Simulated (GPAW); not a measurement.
# Core-hole calculation of the Se K edge in TiSe2 (P-3m1), part 2 of 3

Aim: the near-edge shape at the Se K edge of TiSe2 (P-3m1), and what the core hole does to it.

GPAW 26.7.0; X-ray absorption from dipole matrix elements to empty bands, plane-wave PAW PBE.

So far. Step 2 (The field without a hole): The mesh shows no gap, so the system is treated as a metal and the core electron is put at the Fermi level (neutral cell). Step 3 (Spectrum without a core hole, Se atom 1): Main maxima below 30 eV (height): 2.8 eV (1.50), 11.6 eV (1.36), 17.4 eV (0.92) and 24.2 eV (0.95). A K edge sees empty p states; the first features are Se p mixed into the empty d states of the Ti neighbours, and the broad ones above probably into the cations' higher empty bands.

### Step 5. Spectrum with XCH, Se atom 1

The holes are 7.0 Å apart. In GPAW the data set carries the hole's charge, so charge=0 means a charged cell and charge=-1 a neutral one. The excited electron is kept in the cell, where it fills the lowest empty states and screens the hole. After the field has converged, empty bands are computed with the density fixed and the dipole matrix elements are summed.

xas.py reads:

```python
import numpy as np
from ase import Atoms
from ase.parallel import parprint, paropen
from gpaw import GPAW, PW, FermiDirac, Mixer, MixerDif, setup_paths
from gpaw.test import gen
setup_paths.insert(0, '.')
gen('Se', name='fch1s', xcname='PBE', corehole=(1, 0, 1), write_xml=True)
from gpaw.mpi import world
world.barrier()

atoms = Atoms('Se8Ti4',
    cell=[[-1.768, -3.06226583, -6.004],
     [1.768, 3.06226583, -6.004],
     [7.072, 0, 0]],
    scaled_positions=[[0.46093333, 0.79426667, 0.16666667],
     [0.96093333, 0.29426667, 0.16666667],
     [0.46093333, 0.79426667, 0.66666667],
     [0.96093333, 0.29426667, 0.66666667],
     [0.53906667, 0.20573333, 0.83333333],
     [0.03906667, 0.70573333, 0.83333333],
     [0.53906667, 0.20573333, 0.33333333],
     [0.03906667, 0.70573333, 0.33333333],
     [0, 0, 0],
     [0.5, 0.5, 0],
     [0, 0, 0.5],
     [0.5, 0.5, 0.5]],
    pbc=True)
atoms.calc = calc = GPAW(legacy_gpaw=True, mode=PW(430), xc='PBE', setups={0: 'fch1s'},
    kpts={'size': (3, 3, 3), 'gamma': True}, occupations=FermiDirac(0.1),
    charge=-1, mixer=Mixer(0.1, 5, 50), maxiter=150,
    convergence={'density': 0.0001}, txt='scf.txt')
energy = atoms.get_potential_energy() + calc.get_reference_energy()
ef = calc.get_fermi_level()
out = dict(energy=energy, fermi=ef, forces=atoms.get_forces().tolist())
parprint(f'all-electron energy {energy:.4f} eV, Fermi level {ef:.4f} eV')
ev = np.array([[calc.get_eigenvalues(k, s) for k in range(len(calc.get_ibz_k_points()))] for s in range(calc.get_number_of_spins())])
out['homo'], out['lumo'], out['counts'] = ev[ev < ef].max(), ev[ev > ef].min(), sorted(set((ev < ef).sum((0, 2)).tolist()))
out['filled'] = (ev[:, 0] < ef).sum(1).tolist()

from ase.units import Ha
from gpaw.xas import dipole_matrix_elements
nb = int(calc.get_number_of_electrons() / 2) + 177
top, nb = nb, nb + 8 + nb // 12
nscf = calc.fixed_density(kpts={'size': (3, 3, 3), 'gamma': True}, nbands=nb,
    convergence={'bands': top, 'eigenstates': 1e-5}, maxiter=60, txt='nscf.txt')
cell = atoms.cell.array
ops = [cell.T @ U.T @ np.linalg.inv(cell.T) for U in nscf.wfs.kd.symmetry.op_scc]
E = np.arange(-6, 34, 0.1)
fwhm = np.interp(E, [4, 25], [2.33, 3.5])
Y, X, zero, highest = 0, 0, 1e9, 1e9
for spin in range(nscf.get_number_of_spins()):
    wfs = nscf.wfs
    A = dipole_matrix_elements(wfs.setups[0])
    eps = np.zeros((wfs.kd.nibzkpts, nb))
    d = np.zeros((3, A.shape[1], wfs.kd.nibzkpts, nb), complex)
    for kpt in wfs.kpt_u:
        if kpt.s == spin and 0 in kpt.P_ani:
            eps[kpt.k] = kpt.eps_n * Ha
            d[:, :, kpt.k] = (kpt.weight * wfs.nspins / 2) ** 0.5 * np.inner(A, kpt.P_ani[0])
    world.sum(eps)
    world.sum(d)
    T = np.einsum('amkn,bmkn->abkn', d, d.conj()).real
    T = sum(np.einsum('ai,ijkn,bj->abkn', R, T, R) for R in ops) / len(ops)
    empty = eps > ef
    zero, highest = min(zero, eps[empty].min()), min(highest, eps[:, top - 1].min())
    lines = [(eps, T, empty)] if spin == 0 else lines + [(eps, T, empty)]
for eps, T, empty in lines:
    f = np.einsum('aakn->akn', T).reshape(3, -1)
    x = eps.ravel() - zero
    w = np.interp(x, E, fwhm) / 2.35482
    g = np.exp(-0.5 * ((E[:, None] - x) / w) ** 2) / (w * (2 * np.pi) ** 0.5)
    Y = Y + (f * empty.ravel()) @ g.T
    X = X + (f * ~empty.ravel()) @ g.T
out.update(E=E.round(2).tolist(), xas=Y.tolist(), xes=X.tolist(), zero=zero, valid=highest - zero, nk=len(eps), nb=nb)
for i in range(0, len(E), 10):
    parprint(f'{E[i]:7.2f}', *(f'{v:10.3e}' for v in Y[:, i]))
import json
with paropen('out.json', 'w') as f:
    json.dump(out, f)
```

Launch:

```console
$ OMP_NUM_THREADS=1 mpirun -n 4 gpaw python xas.py
```

Numbers of over 12 decimals in the logs are rounded to 6 here.

The log of the run:

```text
Input parameters:
  charge: -1
  convergence: {density: 0.0001}
  kpts: {gamma: True,
         size: (3, 3, 3)}
  maxiter: 150
  mixer: {backend: pulay,
          beta: 0.1,
          method: separate,
          nmaxold: 5,
          weight: 50}
  mode: {ecut: 430.0,
         name: pw}
  occupations: {fixmagmom: False,
                name: fermi-dirac,
                width: 0.1}
  setups: {0: fch1s}
  xc: PBE

Initialize ...

[... PAW data sets ...]

Reference energy: -609021.007261  # eV

Spin-paired calculation

[... convergence settings ...]
Symmetries present (total): 1
  [... symmetry matrices ...]

27 k-points: 3 x 3 x 3 Monkhorst-Pack grid
14 k-points in the irreducible part of the Brillouin zone
       k-points in crystal coordinates                weights
   0:     0.00000000    0.00000000    0.00000000          1/27
   1:     0.00000000    0.00000000    0.33333333          2/27
   2:     0.00000000    0.33333333   -0.33333333          2/27
   3:     0.00000000    0.33333333    0.00000000          2/27
   4:     0.00000000    0.33333333    0.33333333          2/27
   5:     0.33333333   -0.33333333   -0.33333333          2/27
   6:     0.33333333   -0.33333333    0.00000000          2/27
   7:     0.33333333   -0.33333333    0.33333333          2/27
   8:     0.33333333    0.00000000   -0.33333333          2/27
   9:     0.33333333    0.00000000    0.00000000          2/27
          ...
  13:     0.33333333    0.33333333    0.33333333          2/27

Wave functions: Plane wave expansion
  Cutoff energy: 430.000 eV
  Number of coefficients (min, max): 5246, 5280
  Pulay-stress correction: 0.000000 eV/Ang^3 (de/decut=0.000000)
  Using FFTW library
  Wavefunction extrapolation:
    Improved wavefunction reuse through dual PAW basis

Occupation numbers: Fermi-Dirac:
  width: 0.1000  # eV

Eigensolver
   Davidson(niter=2)

Densities:
  Coarse grid: 35*35*35 grid
  Fine grid: 70*70*70 grid
  Total Charge: 0.000000

Density mixing:
  Method: separate
  Backend: pulay
  Linear mixing parameter: 0.1
  old densities: 5
  Width of damping distribution: 1.1
  Damping of long wavelength oscillations: 50

[... Hamiltonian set-up ...]
Number of atoms: 12
Number of atomic orbitals: 84
Number of bands in calculation: 63
Number of valence electrons: 97
Bands to converge: occupied

... initialized

Initializing position-dependent things.

Density initialized from atomic densities
Creating initial wave functions:
  63 bands from LCAO basis set

        Ti       Ti

                  Se       Se

            Se       Se
        Ti       Ti
             Se       Se

       Se       Se

Atomic positions and initial magnetic moments

Positions:
   0 Se     1.768000    1.020755   -7.536221    ( 0.0000,  0.0000,  0.0000)
   1 Se     0.000000   -2.041511   -7.536221    ( 0.0000,  0.0000,  0.0000)
   2 Se     5.304000    1.020755   -7.536221    ( 0.0000,  0.0000,  0.0000)
   3 Se     3.536000   -2.041511   -7.536221    ( 0.0000,  0.0000,  0.0000)
   4 Se     5.304000   -1.020755   -4.471779    ( 0.0000,  0.0000,  0.0000)
   5 Se     7.072000    2.041511   -4.471779    ( 0.0000,  0.0000,  0.0000)
   6 Se     1.768000   -1.020755   -4.471779    ( 0.0000,  0.0000,  0.0000)
   7 Se     3.536000    2.041511   -4.471779    ( 0.0000,  0.0000,  0.0000)
   8 Ti     0.000000    0.000000    0.000000    ( 0.0000,  0.0000,  0.0000)
   9 Ti     0.000000    0.000000   -6.004000    ( 0.0000,  0.0000,  0.0000)
  10 Ti     3.536000    0.000000    0.000000    ( 0.0000,  0.0000,  0.0000)
  11 Ti     3.536000    0.000000   -6.004000    ( 0.0000,  0.0000,  0.0000)

Unit cell:
           periodic     x           y           z      points  spacing
  1. axis:    yes   -1.768000   -3.062266   -6.004000    35     0.1559
  2. axis:    yes    1.768000    3.062266   -6.004000    35     0.1559
  3. axis:    yes    7.072000    0.000000    0.000000    35     0.1750

  Lengths:   6.967877   6.967877   7.072000
  Angles:   75.301311 104.698689  60.991126

Effective grid spacing dv^(1/3) = 0.1824

iter:   1   -81.790481
iter:   2   -80.127153   -1.12  -1.22
iter:   3   -78.768436   -0.87  -1.27
iter:   4   -78.814974   -1.60  -1.42
iter:   5   -78.570074   -2.11  -1.51
iter:   6   -78.502923   -1.38  -1.61
iter:   7   -78.595252   -1.85  -1.76
iter:   8   -78.472647   -2.69  -1.99
iter:   9   -78.463482   -2.10  -2.29
iter:  10   -78.461161c  -3.57  -2.59
iter:  11   -78.459337c  -3.67  -2.70
iter:  12   -78.461643c  -3.07  -2.86
iter:  13   -78.459078c  -4.18  -2.85
iter:  14   -78.459209c  -4.72  -3.14
iter:  15   -78.459104c  -5.50  -3.20
iter:  16   -78.459167c  -5.72  -3.51
iter:  17   -78.459219c  -5.89  -3.93
iter:  18   -78.459252c  -5.91  -4.09c
iter:  19   -78.459205c  -7.09  -4.27c
iter:  20   -78.459205c  -7.83c -4.50c

Converged after 20 iterations.

Dipole moment: (-0.128592, 0.081052, -0.142924) |e|*Ang

Energy contributions relative to reference atoms: (reference = -609021.007261)

Kinetic:       +120.881842
Potential:     -125.627514
External:        +0.000000
XC:             -73.163752
Entropy (-ST):   -0.182967
Local:           -0.458297
SIC:             +0.000000
--------------------------
Free energy:    -78.550688
Extrapolated:   -78.459205

Showing only first 2 kpts
 Kpt  Band  Eigenvalues  Occupancy
  0    46      6.26095    1.88810
  0    47      6.39751    1.62309
  0    48      6.54149    1.01017
  0    49      6.67402    0.42666

  1    46      5.74720    1.99930
  1    47      6.10410    1.97560
  1    48      6.60090    0.72073
[...]
Fermi level: 6.54352

No gap
No difference between direct/indirect transitions

Forces in eV/Ang:
  0 Se    0.00167   -0.00096   -0.95686
  1 Se   -0.04452    0.02569   -0.18215
  2 Se   -0.00406   -0.04966   -0.16607
  3 Se    0.04097    0.02834   -0.16607
  4 Se   -0.03175    0.01834   -0.07754
  5 Se    0.09294   -0.05366    0.06618
  6 Se    0.03863    0.12193    0.04967
  7 Se   -0.08627   -0.09441    0.04967
  8 Ti   -0.00902    0.83430    0.47708
  9 Ti   -0.72705   -0.40934    0.47710
 10 Ti    0.00751   -0.00434   -0.03155
 11 Ti    0.72131   -0.41645    0.46607
Scalar-relativistic atomic PBE calculation for Se (Selenium, Z=34)
Core hole in 1s state (1s occupation: 1.0)
600 radial gridpoints.
|------------------------------------------------|
|------------------------------------------------|
[... the atom generator's iteration count ...]

Energy contributions:
-------------------------
Kinetic:    +1995.332652
XC:           -77.338929
Potential:  -3880.415820
-------------------------
Total:      -1962.422097

state      eigenvalue         ekin         rmax
-----------------------------------------------
1s^1.0 :  -474.645999   596.265971        0.029
2s^2.0 :   -62.888667   119.745014        0.161
2p^6.0 :   -56.461753   117.818727        0.128
3s^2.0 :    -8.979962    28.652734        0.489
3p^6.0 :    -6.776424    26.375695        0.482
3d^10.0:    -2.889029    21.572423        0.430
4s^2.0 :    -1.099374     4.413458        1.422
4p^4.0 :    -0.643622     3.138376        1.627
-----------------------------------------------
(units: Bohr and Hartree)

Generating PAW setup
Kinetic energy of the core from tauc = 1996.400626
Cutoffs:
rc(s)=1.600
rc(p)=1.900
rc(d)=1.600
rc(vbar)=1.440
rc(comp)=1.600
rc(nct)=1.900

Kinetic energy of the core states: 1973.952231
Charge: 1.0
Core electrons: 27.0
Valence electrons: 6.0
Pseudo-core charge: 0.683671
Shape function alpha=3.906
Pseudo-electron charge 7.110734
state    eigenvalue         norm
--------------------------------
4s(2) :    -1.099374     1.141074
*s    :    -0.099374
4p(4) :    -0.643622     1.036229
*p    :     0.356378
*d    :     0.000000
--------------------------------

Diagonalizing with gridspacing h=0.050

state   all-electron     PAW
-------------------------------
4s:      -1.099374    -1.100023
4p:      -0.643622    -0.644201
*d:                   -0.133486
*f:                   -0.018142
-------------------------------
all-electron energy -609099.4665 eV, Fermi level 6.5435 eV
[...]
31.00  9.270e-08  9.325e-08  1.059e-07
  32.00  8.535e-08  8.654e-08  1.106e-07
  33.00  8.311e-08  8.397e-08  1.053e-07
```

Elapsed: 3.7 min, on 4 MPI ranks of Arm Neoverse V2, shared host; peak memory 0.48 GiB; 15 min of CPU time.

The Se K spectrum, Se atom 1, excited-electron core hole (neutral cell) (energy from the lowest empty level; intensity scaled to a mean of 1 over the first 20 eV; polarised curves are means over the symmetry-equivalent atoms):

```csv
E (eV),isotropic,ε ⊥ c,ε ∥ c
-2.0,0.02,0.02,0.02
-1.5,0.06,0.06,0.05
-1.0,0.14,0.16,0.12
-0.5,0.30,0.33,0.25
0.0,0.52,0.57,0.42
0.5,0.76,0.83,0.61
1.0,0.97,1.06,0.79
1.5,1.12,1.21,0.96
2.0,1.23,1.29,1.11
2.5,1.25,1.27,1.20
3.0,1.13,1.12,1.16
3.5,0.88,0.84,0.96
4.0,0.59,0.54,0.70
4.5,0.39,0.33,0.50
5.0,0.33,0.27,0.45
5.5,0.42,0.35,0.55
6.0,0.59,0.52,0.73
6.5,0.81,0.75,0.93
7.0,1.01,0.96,1.10
7.5,1.15,1.13,1.21
8.0,1.24,1.22,1.28
8.5,1.28,1.26,1.31
9.0,1.30,1.28,1.34
9.5,1.34,1.33,1.35
10.0,1.39,1.41,1.36
10.5,1.46,1.50,1.36
11.0,1.49,1.56,1.34
11.5,1.46,1.55,1.28
12.0,1.37,1.47,1.18
12.5,1.25,1.34,1.07
13.0,1.12,1.19,0.98
13.5,1.02,1.06,0.94
14.0,0.95,0.95,0.94
14.5,0.91,0.88,0.96
15.0,0.89,0.85,0.98
15.5,0.89,0.84,0.98
16.0,0.89,0.86,0.96
16.5,0.91,0.90,0.93
17.0,0.92,0.93,0.90
17.5,0.93,0.95,0.88
18.0,0.92,0.94,0.89
18.5,0.90,0.91,0.90
19.0,0.88,0.86,0.92
19.5,0.86,0.82,0.94
20.0,0.85,0.80,0.96
20.5,0.86,0.82,0.96
21.0,0.90,0.87,0.95
21.5,0.95,0.96,0.93
22.0,1.01,1.06,0.91
22.5,1.05,1.13,0.90
23.0,1.08,1.17,0.89
23.5,1.07,1.15,0.91
24.0,1.04,1.09,0.95
24.5,1.00,1.00,0.99
25.0,0.96,0.92,1.03
25.5,0.92,0.85,1.07
26.0,0.90,0.81,1.08
26.5,0.90,0.82,1.07
27.0,0.92,0.86,1.05
27.5,0.96,0.93,1.03
28.0,1.02,1.01,1.02
28.5,1.08,1.10,1.03
29.0,1.13,1.17,1.06
29.5,1.18,1.21,1.11
30.0,1.21,1.22,1.18
30.5,1.22,1.20,1.25
31.0,1.21,1.16,1.32
31.5,1.19,1.11,1.36
32.0,1.17,1.07,1.38
```

Main maxima below 30 eV (height): 2.4 eV (1.25), 11.0 eV (1.49), 17.6 eV (0.93) and 23.2 eV (1.08). 

### Step 6. Cell without a hole, the energy reference

The cell and mesh change for the next run, so it gets a reference energy of its own.

scf.py reads:

```python
import numpy as np
from ase import Atoms
from ase.parallel import parprint, paropen
from gpaw import GPAW, PW, FermiDirac, Mixer, MixerDif, setup_paths
from gpaw.test import gen
setup_paths.insert(0, '.')
gen('Se', name='nch1s', xcname='PBE', corehole=(1, 0, 0), write_xml=True)
from gpaw.mpi import world
world.barrier()

atoms = Atoms('Se2Ti',
    cell=[[3.536, 0, 0],
     [-1.768, 3.06226583, 0],
     [0, 0, 6.004]],
    scaled_positions=[[0.66666667, 0.33333333, 0.7448],
     [0.33333333, 0.66666667, 0.2552],
     [0, 0, 0]],
    pbc=True)
atoms.calc = calc = GPAW(legacy_gpaw=True, mode=PW(430), xc='PBE', setups={0: 'nch1s'},
    kpts={'size': (5, 5, 3), 'gamma': True}, occupations=FermiDirac(0.1),
    charge=0, mixer=Mixer(0.1, 5, 50), maxiter=150,
    convergence={'density': 0.0001}, txt='scf.txt')
energy = atoms.get_potential_energy() + calc.get_reference_energy()
ef = calc.get_fermi_level()
out = dict(energy=energy, fermi=ef, forces=atoms.get_forces().tolist())
parprint(f'all-electron energy {energy:.4f} eV, Fermi level {ef:.4f} eV')
ev = np.array([[calc.get_eigenvalues(k, s) for k in range(len(calc.get_ibz_k_points()))] for s in range(calc.get_number_of_spins())])
out['homo'], out['lumo'], out['counts'] = ev[ev < ef].max(), ev[ev > ef].min(), sorted(set((ev < ef).sum((0, 2)).tolist()))
out['filled'] = (ev[:, 0] < ef).sum(1).tolist()
import json
with paropen('out.json', 'w') as f:
    json.dump(out, f)
```

Launch:

```console
$ OMP_NUM_THREADS=1 mpirun -n 4 gpaw python scf.py
```

The log of the run:

```text
Input parameters:
  convergence: {density: 0.0001}
  kpts: {gamma: True,
         size: (5, 5, 3)}
  maxiter: 150
  mixer: {backend: pulay,
          beta: 0.1,
          method: separate,
          nmaxold: 5,
          weight: 50}
  mode: {ecut: 430.0,
         name: pw}
  occupations: {fixmagmom: False,
                name: fermi-dirac,
                width: 0.1}
  setups: {0: nch1s}
  xc: PBE

Initialize ...

[...]
4s(2) :    -0.634914     1.091049
*s    :     0.365086
4p(4) :    -0.239319     1.027021
*p    :     0.760681
*d    :     0.000000
--------------------------------

Diagonalizing with gridspacing h=0.050

state   all-electron     PAW
-------------------------------
4s:      -0.634914    -0.635422
4p:      -0.239319    -0.239692
*d:                    0.039336
*f:                    0.072876
-------------------------------
all-electron energy -155447.9951 eV, Fermi level 6.3487 eV
[key lines of the parts left out:]
Converged after 14 iterations.
Dipole moment: (0.000000, -0.000000, 0.000000) |e|*Ang
Free energy:    -16.934200
Fermi level: 6.34866
```

Run time: 4.6 s. Hardware: 4 MPI ranks; peak memory 0.19 GiB; 18 s of CPU time.

### Step 7. Spectrum with XCH, Se atom 1

A smaller cell brings the holes closer; here they are 3.5 Å apart.

Changed against the first core-hole run: supercell atoms from 12 to 3; the field's mesh follows (3×3×3 to 5×5×3).

xas.py: that of step 5 with these lines changed.

```diff
@@ -10,21 +10,12 @@
 
-atoms = Atoms('Se8Ti4',
-    cell=[[-1.768, -3.06226583, -6.004],
-     [1.768, 3.06226583, -6.004],
-     [7.072, 0, 0]],
-    scaled_positions=[[0.46093333, 0.79426667, 0.16666667],
-     [0.96093333, 0.29426667, 0.16666667],
-     [0.46093333, 0.79426667, 0.66666667],
-     [0.96093333, 0.29426667, 0.66666667],
-     [0.53906667, 0.20573333, 0.83333333],
-     [0.03906667, 0.70573333, 0.83333333],
-     [0.53906667, 0.20573333, 0.33333333],
-     [0.03906667, 0.70573333, 0.33333333],
-     [0, 0, 0],
-     [0.5, 0.5, 0],
-     [0, 0, 0.5],
-     [0.5, 0.5, 0.5]],
+atoms = Atoms('Se2Ti',
+    cell=[[3.536, 0, 0],
+     [-1.768, 3.06226583, 0],
+     [0, 0, 6.004]],
+    scaled_positions=[[0.66666667, 0.33333333, 0.7448],
+     [0.33333333, 0.66666667, 0.2552],
+     [0, 0, 0]],
     pbc=True)
 atoms.calc = calc = GPAW(legacy_gpaw=True, mode=PW(430), xc='PBE', setups={0: 'fch1s'},
-    kpts={'size': (3, 3, 3), 'gamma': True}, occupations=FermiDirac(0.1),
+    kpts={'size': (5, 5, 3), 'gamma': True}, occupations=FermiDirac(0.1),
     charge=-1, mixer=Mixer(0.1, 5, 50), maxiter=150,
@@ -41,5 +32,5 @@
 from gpaw.xas import dipole_matrix_elements
-nb = int(calc.get_number_of_electrons() / 2) + 177
+nb = int(calc.get_number_of_electrons() / 2) + 47
 top, nb = nb, nb + 8 + nb // 12
-nscf = calc.fixed_density(kpts={'size': (3, 3, 3), 'gamma': True}, nbands=nb,
+nscf = calc.fixed_density(kpts={'size': (6, 6, 3), 'gamma': True}, nbands=nb,
     convergence={'bands': top, 'eigenstates': 1e-5}, maxiter=60, txt='nscf.txt')
```

Launch:

```console
$ OMP_NUM_THREADS=1 mpirun -n 4 gpaw python xas.py
```

The log of the run:

```text
Input parameters:
  charge: -1
  convergence: {density: 0.0001}
  kpts: {gamma: True,
         size: (5, 5, 3)}
  maxiter: 150
  mixer: {backend: pulay,
          beta: 0.1,
          method: separate,
          nmaxold: 5,
          weight: 50}
  mode: {ecut: 430.0,
         name: pw}
  occupations: {fixmagmom: False,
                name: fermi-dirac,
                width: 0.1}
  setups: {0: fch1s}
  xc: PBE

[...]
*p    :     0.356378
*d    :     0.000000
--------------------------------

Diagonalizing with gridspacing h=0.050

state   all-electron     PAW
-------------------------------
4s:      -1.099374    -1.100023
4p:      -0.643622    -0.644201
*d:                   -0.133486
*f:                   -0.018142
-------------------------------
all-electron energy -142755.3706 eV, Fermi level 7.2178 eV
[...]
32.00  8.161e-08  8.604e-08  1.062e-07
  33.00  9.104e-08  9.198e-08  1.023e-07
[key lines of the parts left out:]
Converged after 21 iterations.
Dipole moment: (0.011280, -0.000387, 0.280475) |e|*Ang
Free energy:    -27.636257
Fermi level: 7.21779
```

Run time: 13 s. Hardware: 4 MPI ranks; peak memory 0.22 GiB.

These settings depart from the first run's and aren't meant as converged.

Against the first run the r.m.s. difference is 16 %. The highest intensity below 24 eV goes from 11.0 eV (1.49) to 9.8 eV (1.59).

| E (eV) | first run | this run |
| --- | --- | --- |
| -2.0 | 0.02 | 0.02 |
| -0.5 | 0.30 | 0.36 |
| 1.0 | 0.97 | 0.95 |
| 2.5 | 1.25 | 1.01 |
| 4.0 | 0.59 | 0.47 |
| 5.5 | 0.42 | 0.78 |
| 7.0 | 1.01 | 1.23 |
| 8.5 | 1.28 | 1.45 |
| 10.0 | 1.39 | 1.58 |
| 11.5 | 1.46 | 1.22 |
| 13.0 | 1.12 | 0.88 |
| 14.5 | 0.91 | 0.88 |
| 16.0 | 0.89 | 0.92 |
| 17.5 | 0.93 | 0.81 |
| 19.0 | 0.88 | 0.85 |
| 20.5 | 0.86 | 1.06 |
| 22.0 | 1.01 | 1.13 |
| 23.5 | 1.07 | 0.95 |
| 25.0 | 0.96 | 0.86 |
| 26.5 | 0.90 | 1.00 |
| 28.0 | 1.02 | 1.17 |
| 29.5 | 1.18 | 1.16 |
| 31.0 | 1.21 | 1.13 |

[end of part 2 of 3]

[Banner, clock and machine lines of the logs are left out without a mark of their own.]

[Logs are printed without paths, hosts, clocks, repeated set-up lines and the standing remarks that a program may print on its own settings, such as how far it seeks lower states.]

[Hosts, paths, dates, database ids (printed as entryN), source tags and the programs' standing remarks are cut or masked in the printed files.]

[Lists of maxima count a maximum above −3 eV only where it reaches 4 % of the highest in the window and stands out from its surroundings by 2 % of it (1.5 % where it reaches 55 %); shoulders and weaker maxima are passed over, and of the rest the first, up to two pre-edge ones and the few strongest are named.]
